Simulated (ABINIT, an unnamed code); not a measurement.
# CsH (Pm-3m): elastic constants by linear response, part 2 of 3

Wanted: the second derivatives of the energy of CsH (Pm-3m) by strain, field and displacement.

ABINIT 10.8.3; DFT LDA, scalar-relativistic, plane waves, PseudoDojo norm-conserving pseudopotentials.

So far. Step 5 (Zone-centre response): The acoustic modes at Γ come out as far as 0.1 cm⁻¹ from zero, where they should vanish, a small numerical error; the Born charges miss their sum rule by 4.1e-5 e, which is good. The relaxed cell has a = 3.637 Å (conventional setting).

### 6. Zone-centre analysis

anaddb reads the merged derivatives, imposes the acoustic sum rule and charge neutrality, and adds the LO-TO term along chosen directions. Relaxed-ion constants follow from the clamped ones, the internal strain and the force constants.

Input file anaddb.abi:

```
ddb_filepath "gamma_DDB"
output_file "anaddb.abo"
outdata_prefix "anaddb"
asr 1
chneut 1
enunit 2
eivec 1
nph1l 1
qph1l 0.0 0.0 0.0 1.0
dieflag 3
nph2l 3
qph2l 
    1.0 0.0 0.0 0.0
    0.0 0.0 1.0 0.0
    1.0 1.0 1.0 0.0
elaflag 3
instrflag 1
```

Input file mrgddb.in:

```
gamma_DDB
merged
2
dfpt_gammao_DS2_DDB
gso_DDB
```

The run is started by

```sh
> mrgddb < mrgddb.in > mrgddb.log
> OMP_NUM_THREADS=1 anaddb anaddb.abi > anaddb.log
```

anaddb.abo, the main output file:

```text
[banners, grids, parts of the stress and lines that vanish by symmetry left out]
-outvars_anaddb: echo values of input variables ----------------------

 Flags :
[...]
Dielectric Tensor and Effective Charges
[...]
Effective charge tensors after
[...]
Phonon wavevector (reduced coordinates) :  0.00000  0.00000  0.00000
 Phonon energies in Hartree :
[...]
Phonon energies in meV     :
-  0.000000E+00  0.000000E+00  0.000000E+00  5.175507E+01  5.175507E+01
-  5.175507E+01
 Phonon frequencies in cm-1    :
-  0.000000E+00  0.000000E+00  0.000000E+00  4.174328E+02  4.174328E+02
-  4.174328E+02
 Phonon frequencies in Thz     :
-  0.000000E+00  0.000000E+00  0.000000E+00  1.251432E+01  1.251432E+01
-  1.251432E+01
 Phonon energies in Kelvin  :
-  0.000000E+00  0.000000E+00  0.000000E+00  6.005926E+02  6.005926E+02
-  6.005926E+02
[...]
-  1  0.00000000E+00  0.00000000E+00  2.02398824E-03
-     0.00000000E+00  0.00000000E+00  0.00000000E+00
-  2  0.00000000E+00  0.00000000E+00  2.02398517E-03
-     0.00000000E+00  0.00000000E+00  0.00000000E+00
[...]
-  1  0.00000000E+00 -2.02398824E-03  0.00000000E+00
-     0.00000000E+00  0.00000000E+00  0.00000000E+00
-  2  0.00000000E+00 -2.02398517E-03  0.00000000E+00
-     0.00000000E+00  0.00000000E+00  0.00000000E+00
[...]
-  1  2.02398824E-03  0.00000000E+00  0.00000000E+00
-     0.00000000E+00  0.00000000E+00  0.00000000E+00
-  2  2.02398517E-03  0.00000000E+00  0.00000000E+00
-     0.00000000E+00  0.00000000E+00  0.00000000E+00
[...]
-  1  0.00000000E+00  0.00000000E+00  1.76259813E-04
-     0.00000000E+00  0.00000000E+00  0.00000000E+00
-  2  0.00000000E+00  0.00000000E+00 -2.32413851E-02
-     0.00000000E+00  0.00000000E+00  0.00000000E+00
[...]
-  1  0.00000000E+00  1.76259813E-04  0.00000000E+00
-     0.00000000E+00  0.00000000E+00  0.00000000E+00
-  2  0.00000000E+00 -2.32413851E-02  0.00000000E+00
-     0.00000000E+00  0.00000000E+00  0.00000000E+00
[...]
-  1  1.76259813E-04  0.00000000E+00  0.00000000E+00
-     0.00000000E+00  0.00000000E+00  0.00000000E+00
-  2 -2.32413851E-02  0.00000000E+00  0.00000000E+00
-     0.00000000E+00  0.00000000E+00  0.00000000E+00
[...]
-     1         -0.000000     0.000000     0.000001     0.000001
-     2          0.000000    -0.000001     0.000000     0.000001
-     3          0.000001     0.000000    -0.000000     0.000001
-     4         -0.000000     0.000000     1.170367     1.170367
-     5         -0.000000     1.170367    -0.000000     1.170367
-     6          1.170367     0.000000     0.000000     1.170367
[...]
-   1     Real    0.0000E+00  0.0000E+00  0.0000E+00  0.0000E+00  0.0000E+00  0.0000E+00  0.0000E+00
[...]
-   2     Real    0.0000E+00  0.0000E+00  0.0000E+00  0.0000E+00  0.0000E+00  0.0000E+00  0.0000E+00
[...]
-   3     Real    0.0000E+00  0.0000E+00  0.0000E+00  0.0000E+00  0.0000E+00  0.0000E+00  0.0000E+00
[...]
-   4     Real    0.0000E+00  0.0000E+00  7.3993E-04  0.0000E+00  0.0000E+00  0.0000E+00  7.3993E-04
[...]
-   5     Real    0.0000E+00  7.3993E-04  0.0000E+00  0.0000E+00  0.0000E+00  0.0000E+00  7.3993E-04
[...]
-   6     Real    7.3993E-04  0.0000E+00  0.0000E+00  0.0000E+00  0.0000E+00  0.0000E+00  7.3993E-04
[...]
Phonon at Gamma, with non-analyticity in the
[...]
Phonon energies in Hartree :
[...]
Phonon energies in meV     :
-  0.000000E+00  0.000000E+00  0.000000E+00  5.175507E+01  5.175507E+01
-  8.791147E+01
 Phonon frequencies in cm-1    :
-  0.000000E+00  0.000000E+00  0.000000E+00  4.174328E+02  4.174328E+02
-  7.090538E+02
 Phonon frequencies in Thz     :
-  0.000000E+00  0.000000E+00  0.000000E+00  1.251432E+01  1.251432E+01
-  2.125690E+01
 Phonon energies in Kelvin  :
-  0.000000E+00  0.000000E+00  0.000000E+00  6.005926E+02  6.005926E+02
-  1.020170E+03
[...]
-  1  0.00000000E+00  0.00000000E+00  2.02398824E-03
-     0.00000000E+00  0.00000000E+00  0.00000000E+00
-  2  0.00000000E+00  0.00000000E+00  2.02398517E-03
-     0.00000000E+00  0.00000000E+00  0.00000000E+00
[...]
Phonon at Gamma, with non-analyticity in the
[...]
Phonon energies in Hartree :
[...]
Phonon energies in meV     :
-  0.000000E+00  0.000000E+00  0.000000E+00  5.175507E+01  5.175507E+01
-  8.791147E+01
 Phonon frequencies in cm-1    :
-  0.000000E+00  0.000000E+00  0.000000E+00  4.174328E+02  4.174328E+02
-  7.090538E+02
 Phonon frequencies in Thz     :
-  0.000000E+00  0.000000E+00  0.000000E+00  1.251432E+01  1.251432E+01
-  2.125690E+01
 Phonon energies in Kelvin  :
-  0.000000E+00  0.000000E+00  0.000000E+00  6.005926E+02  6.005926E+02
-  1.020170E+03
[...]
Phonon at Gamma, with non-analyticity in the
[...]
Phonon energies in Hartree :
[...]
Phonon energies in meV     :
-  0.000000E+00  0.000000E+00  0.000000E+00  5.175507E+01  5.175507E+01
-  8.791147E+01
 Phonon frequencies in cm-1    :
-  0.000000E+00  0.000000E+00  0.000000E+00  4.174328E+02  4.174328E+02
-  7.090538E+02
 Phonon frequencies in Thz     :
-  0.000000E+00  0.000000E+00  0.000000E+00  1.251432E+01  1.251432E+01
-  2.125690E+01
 Phonon energies in Kelvin  :
-  0.000000E+00  0.000000E+00  0.000000E+00  6.005926E+02  6.005926E+02
-  1.020170E+03
[...]
-  1  5.01965929E-06 -2.02392727E-03 -1.48859357E-05
-     0.00000000E+00  0.00000000E+00  0.00000000E+00
-  2  5.01898069E-06 -2.02392487E-03 -1.48865841E-05
-     0.00000000E+00  0.00000000E+00  0.00000000E+00
[...]
-  1  2.02397862E-03  4.99224894E-06  3.74271298E-06
-     0.00000000E+00  0.00000000E+00  0.00000000E+00
-  2  2.02397622E-03  4.99291202E-06  3.74337795E-06
-     0.00000000E+00  0.00000000E+00  0.00000000E+00
[...]
-  1  2.95290200E-05  1.07218229E-04 -1.36747249E-04
-     0.00000000E+00  0.00000000E+00  0.00000000E+00
-  2 -3.89365740E-03 -1.41376534E-02  1.80313108E-02
-     0.00000000E+00  0.00000000E+00  0.00000000E+00
[...]
-  1  1.40853534E-04 -9.59996484E-05 -4.48538855E-05
-     0.00000000E+00  0.00000000E+00  0.00000000E+00
-  2 -1.85727601E-02  1.26583863E-02  5.91437385E-03
-     0.00000000E+00  0.00000000E+00  0.00000000E+00
[...]
Direction                     Dielectric constant
[...]
Elastic Tensor (clamped ion) (unit:10^2GP):
[...]
Elastic Tensor (relaxed ion) (unit:10^2GP):
[...]
0.0000000   0.0000000   0.0000000  -0.0000000   9.6827939   0.0000000
  -0.0000000   0.0000000   0.0000000  -0.0000000   0.0000000   9.6827938
-
```

This step gave:

* miss of the charge sum rule: 4.10e-5 e
* mean static dielectric constant: 12.12
* highest mode moved by the LO-TO term: 709.0 cm⁻¹

No LO-TO term; unit eigenvectors of the mass-weighted matrix, from anaddb's displacements. The modes at Γ (shares of kinetic energy by element, %):

| mode | frequency (cm⁻¹) | symmetry | Cs % | H % |
| --- | --- | --- | --- | --- |
| 1 | 0.0 | acoustic | 99 | 1 |
| 2 | 0.0 | acoustic | 99 | 1 |
| 3 | 0.0 | acoustic | 99 | 1 |
| 4 | 417.4 | T1u | 1 | 99 |
| 5 | 417.4 | T1u | 1 | 99 |
| 6 | 417.4 | T1u | 1 | 99 |

Displacements in mode 6 (417.4 cm⁻¹), the largest set to 1:
```
Cs1  0.01  0.00  0.00
H2  -1.00  0.00  0.00
```

Trace of the oscillator strength, degenerate modes summed. Infrared lines, with heights relative to the strongest:

```
position (cm⁻¹)  lines merged  IR intensity, relative
            417             3                     100
```

Static dielectric tensor (ions relaxed, fixed cell):

```
12.12  0.00  0.00
 0.00 12.12  0.00
 0.00  0.00 12.12
```

C, clamped ions (GPa):

```
51.90  2.38  2.38  0.00  0.00  0.00
 2.38 51.90  2.38  0.00  0.00  0.00
 2.38  2.38 51.90  0.00  0.00  0.00
 0.00  0.00  0.00 10.33  0.00  0.00
 0.00  0.00  0.00  0.00 10.33  0.00
 0.00  0.00  0.00  0.00  0.00 10.33
```

C, relaxed ions (GPa):

```
51.90  2.38  2.38  0.00  0.00  0.00
 2.38 51.90  2.38  0.00  0.00  0.00
 2.38  2.38 51.90  0.00  0.00  0.00
 0.00  0.00  0.00 10.33  0.00  0.00
 0.00  0.00  0.00  0.00 10.33  0.00
 0.00  0.00  0.00  0.00  0.00 10.33
```

The rule moves no optical mode by more than 0.1 cm⁻¹.

### 7. Sum rules set otherwise (asr 0)

Without the rule the raw error of the acoustic modes shows.

anaddb.abi: that of step 6 with these lines changed.

```diff
@@ -3,4 +3,4 @@
 outdata_prefix "anaddb"
-asr 1
-chneut 1
+asr 0
+chneut 0
 enunit 2
```

mrgddb.in is that of step 6.

anaddb.abo, the main output file:

```text
[banners, grids, parts of the stress and lines that vanish by symmetry left out]
-outvars_anaddb: echo values of input variables ----------------------

 Flags :
[...]
Dielectric Tensor and Effective Charges
[...]
Effective charge tensors after
[...]
Phonon wavevector (reduced coordinates) :  0.00000  0.00000  0.00000
 Phonon energies in Hartree :
[...]
Phonon energies in meV     :
-  8.662762E-03  8.662840E-03  8.663074E-03  5.175512E+01  5.175512E+01
-  5.175512E+01
 Phonon frequencies in cm-1    :
-  6.986988E-02  6.987052E-02  6.987241E-02  4.174332E+02  4.174332E+02
-  4.174332E+02
 Phonon frequencies in Thz     :
-  2.094646E-03  2.094665E-03  2.094722E-03  1.251433E+01  1.251433E+01
-  1.251433E+01
 Phonon energies in Kelvin  :
-  1.005272E-01  1.005281E-01  1.005308E-01  6.005932E+02  6.005932E+02
-  6.005932E+02
[...]
-  1  0.00000000E+00  0.00000000E+00 -2.02398827E-03
-     0.00000000E+00  0.00000000E+00  0.00000000E+00
-  2  0.00000000E+00  0.00000000E+00 -2.02398108E-03
-     0.00000000E+00  0.00000000E+00  0.00000000E+00
[...]
-  1  0.00000000E+00  2.02398827E-03  0.00000000E+00
-     0.00000000E+00  0.00000000E+00  0.00000000E+00
-  2  0.00000000E+00  2.02398108E-03  0.00000000E+00
-     0.00000000E+00  0.00000000E+00  0.00000000E+00
[...]
-  1  2.02398827E-03  0.00000000E+00  0.00000000E+00
-     0.00000000E+00  0.00000000E+00  0.00000000E+00
-  2  2.02398108E-03  0.00000000E+00  0.00000000E+00
-     0.00000000E+00  0.00000000E+00  0.00000000E+00
[...]
-  1  0.00000000E+00  0.00000000E+00  1.76259456E-04
-     0.00000000E+00  0.00000000E+00  0.00000000E+00
-  2  0.00000000E+00  0.00000000E+00 -2.32413854E-02
-     0.00000000E+00  0.00000000E+00  0.00000000E+00
[...]
-  1  0.00000000E+00  1.76259456E-04  0.00000000E+00
-     0.00000000E+00  0.00000000E+00  0.00000000E+00
-  2  0.00000000E+00 -2.32413854E-02  0.00000000E+00
-     0.00000000E+00  0.00000000E+00  0.00000000E+00
[...]
-  1  1.76259456E-04  0.00000000E+00  0.00000000E+00
-     0.00000000E+00  0.00000000E+00  0.00000000E+00
-  2 -2.32413854E-02  0.00000000E+00  0.00000000E+00
-     0.00000000E+00  0.00000000E+00  0.00000000E+00
[...]
-     1         -0.000000    -0.000000     0.000026     0.000026
-     2          0.000000    -0.000026    -0.000000     0.000026
-     3         -0.000026    -0.000000    -0.000000     0.000026
-     4         -0.000000    -0.000000     1.170388     1.170388
-     5          0.000000     1.170388     0.000000     1.170388
-     6          1.170388    -0.000000     0.000000     1.170388
[...]
-   1     Real    0.0000E+00  0.0000E+00  0.0000E+00  0.0000E+00  0.0000E+00  0.0000E+00  0.0000E+00
[...]
-   2     Real    0.0000E+00  0.0000E+00  0.0000E+00  0.0000E+00  0.0000E+00  0.0000E+00  0.0000E+00
[...]
-   3     Real    0.0000E+00  0.0000E+00  0.0000E+00  0.0000E+00  0.0000E+00  0.0000E+00  0.0000E+00
[...]
-   4     Real    0.0000E+00  0.0000E+00  7.3996E-04  0.0000E+00  0.0000E+00  0.0000E+00  7.3996E-04
[...]
-   5     Real    0.0000E+00  7.3996E-04  0.0000E+00  0.0000E+00  0.0000E+00  0.0000E+00  7.3996E-04
[...]
-   6     Real    7.3996E-04  0.0000E+00  0.0000E+00  0.0000E+00  0.0000E+00  0.0000E+00  7.3996E-04
[...]
Phonon at Gamma, with non-analyticity in the
[...]
Phonon energies in Hartree :
[...]
Phonon energies in meV     :
-  8.662762E-03  8.662840E-03  8.663849E-03  5.175512E+01  5.175512E+01
-  8.791250E+01
 Phonon frequencies in cm-1    :
-  6.986989E-02  6.987052E-02  6.987865E-02  4.174332E+02  4.174332E+02
-  7.090622E+02
 Phonon frequencies in Thz     :
-  2.094646E-03  2.094665E-03  2.094909E-03  1.251433E+01  1.251433E+01
-  2.125715E+01
 Phonon energies in Kelvin  :
-  1.005272E-01  1.005281E-01  1.005398E-01  6.005932E+02  6.005932E+02
-  1.020182E+03
[...]
-  1  0.00000000E+00  0.00000000E+00 -2.02398827E-03
-     0.00000000E+00  0.00000000E+00  0.00000000E+00
-  2  0.00000000E+00  0.00000000E+00 -2.02398108E-03
-     0.00000000E+00  0.00000000E+00  0.00000000E+00
[...]
Phonon at Gamma, with non-analyticity in the
[...]
Phonon energies in Hartree :
[...]
Phonon energies in meV     :
-  8.662840E-03  8.663074E-03  8.663536E-03  5.175512E+01  5.175512E+01
-  8.791250E+01
 Phonon frequencies in cm-1    :
-  6.987052E-02  6.987241E-02  6.987613E-02  4.174332E+02  4.174332E+02
-  7.090622E+02
 Phonon frequencies in Thz     :
-  2.094665E-03  2.094722E-03  2.094834E-03  1.251433E+01  1.251433E+01
-  2.125715E+01
 Phonon energies in Kelvin  :
-  1.005281E-01  1.005308E-01  1.005362E-01  6.005932E+02  6.005932E+02
-  1.020182E+03
[...]
Phonon at Gamma, with non-analyticity in the
[...]
Phonon energies in Hartree :
[...]
Phonon energies in meV     :
-  8.662795E-03  8.662964E-03  8.663691E-03  5.175512E+01  5.175512E+01
-  8.791250E+01
 Phonon frequencies in cm-1    :
-  6.987016E-02  6.987152E-02  6.987738E-02  4.174332E+02  4.174332E+02
-  7.090622E+02
 Phonon frequencies in Thz     :
-  2.094655E-03  2.094695E-03  2.094871E-03  1.251433E+01  1.251433E+01
-  2.125715E+01
 Phonon energies in Kelvin  :
-  1.005276E-01  1.005295E-01  1.005380E-01  6.005932E+02  6.005932E+02
-  1.020182E+03
[...]
-  1  1.40527761E-03 -1.24107235E-03 -7.62537084E-04
-     0.00000000E+00  0.00000000E+00  0.00000000E+00
-  2  1.40527679E-03 -1.24106377E-03 -7.62530200E-04
-     0.00000000E+00  0.00000000E+00  0.00000000E+00
[...]
-  1  1.44371584E-03  1.04604040E-03  9.58130380E-04
-     0.00000000E+00  0.00000000E+00  0.00000000E+00
-  2  1.44368665E-03  1.04601262E-03  9.58102914E-04
-     0.00000000E+00  0.00000000E+00  0.00000000E+00
[...]
-  1  2.95370954E-05  1.07212467E-04 -1.36749562E-04
-     0.00000000E+00  0.00000000E+00  0.00000000E+00
-  2 -3.89473016E-03 -1.41369225E-02  1.80316526E-02
-     0.00000000E+00  0.00000000E+00  0.00000000E+00
[...]
-  1  1.40851543E-04 -9.60056467E-05 -4.48458967E-05
-     0.00000000E+00  0.00000000E+00  0.00000000E+00
-  2 -1.85725355E-02  1.26592030E-02  5.91333249E-03
-     0.00000000E+00  0.00000000E+00  0.00000000E+00
[...]
Direction                     Dielectric constant
[...]
Elastic Tensor (clamped ion) (unit:10^2GP):
[...]
Elastic Tensor (relaxed ion) (unit:10^2GP):
[...]
0.0000000   0.0000000   0.0000000  -0.0000000   9.6827939   0.0000000
  -0.0000000   0.0000000   0.0000000  -0.0000000   0.0000000   9.6827938
-
```

Zone-centre frequencies as printed; negative means imaginary. Modes:

| mode | frequency (cm⁻¹) |
| --- | --- |
| 1 | 0.07 |
| 2 | 0.07 |
| 3 | 0.07 |
| 4 | 417.4 |
| 5 | 417.4 |
| 6 | 417.4 |

[end of part 2 of 3]

[Host names and launcher messages were left out of these logs when they were recorded.]

[Logs are printed without paths, hosts, clocks, repeated set-up lines and the standing remarks that a program may print on its own settings, such as how far it seeks lower states.]

[Hosts, paths, dates, database ids (printed as entryN), source tags and the programs' standing remarks are cut or masked in the printed files.]
